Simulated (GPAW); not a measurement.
Rb2Te (Fm-3m), treated twice.

```cif
data_structure
_symmetry_space_group_name_H-M 'P 1'
_symmetry_Int_Tables_number 1
_cell_length_a 6.0544
_cell_length_b 6.0544
_cell_length_c 6.0544
_cell_angle_alpha 60.000
_cell_angle_beta 60.000
_cell_angle_gamma 60.000
_cell_volume 156.93
loop_
_atom_site_label
_atom_site_type_symbol
_atom_site_fract_x
_atom_site_fract_y
_atom_site_fract_z
_atom_site_occupancy
Rb1 Rb 0.25000 0.25000 0.25000 1
Rb2 Rb 0.75000 0.75000 0.75000 1
Te3 Te 0.00000 0.00000 0.00000 1
```

The cell and positions are those that the Materials Project relaxed with its own functionals (PBE, PBE+U or r2SCAN), kept fixed. Spin-orbit coupling is left out unless a run names it.

The first (GPAW, G0W0 on LDA, PAW, 2×2×2 mesh, 245 bands, screening to 78 eV, Godby-Needs plasmon pole) moved the gap on the mesh from 1.65 eV to 3.13 eV.

What gap does the second give (GPAW, G0W0 on LDA, extrapolated in the cutoff, PAW, 2×2×2 mesh, screening to 130 eV, Godby-Needs plasmon pole)?

3.31 eV, that is +0.18 eV from the first. 

These stock PAW sets were not made for GW; the filled d or f shell of Te lies in the frozen core, which bears on start and correction.

In the G0W0, extrapolated in the cutoff run levels were corrected at 2 k points alone, so a gap called «on the mesh» is the least over those, and an edge elsewhere would be missed.

Wall times in the study that this comes from, which may hold more runs than are used here (GPAW, LDA, Rb2Te, 3 atoms, cutoff 450 eV), on shared hosts:

| run | k-mesh | bands | screening cutoff | frequencies | hardware | wall time |
| --- | --- | --- | --- | --- | --- | --- |
| SCF | 6×6×6 | – | – | – | 4 MPI ranks of Arm Neoverse V2 | 6.9 s |
| states at fixed density | 2×2×2 | 538 | – | – | 3 MPI ranks of Arm Neoverse V2 | 36 s |
| G0W0 | 2×2×2 | 245 | 78 eV | plasmon pole | 4 MPI ranks of Arm Neoverse V2 | 18 s |
| G0W0 | 2×2×2 | – | 130 eV | plasmon pole | 4 MPI ranks of Arm Neoverse V2 | 2.8 min |

Each time is that of one step. Some steps read the files of earlier runs, which need not all be listed here.

[Paths, hosts, dates, memory and timing lines, banners, echoed tables and standing remarks are left out of the program output.]

[Logs are printed without paths, hosts, clocks, repeated set-up lines and the standing remarks that a program may print on its own settings, such as how far it seeks lower states.]

[Runs of the session that timed out or met a known fault of the program may be left out.]

[Hosts, paths, dates, database ids (printed as entryN), source tags and the programs' standing remarks are cut or masked in the printed files.]
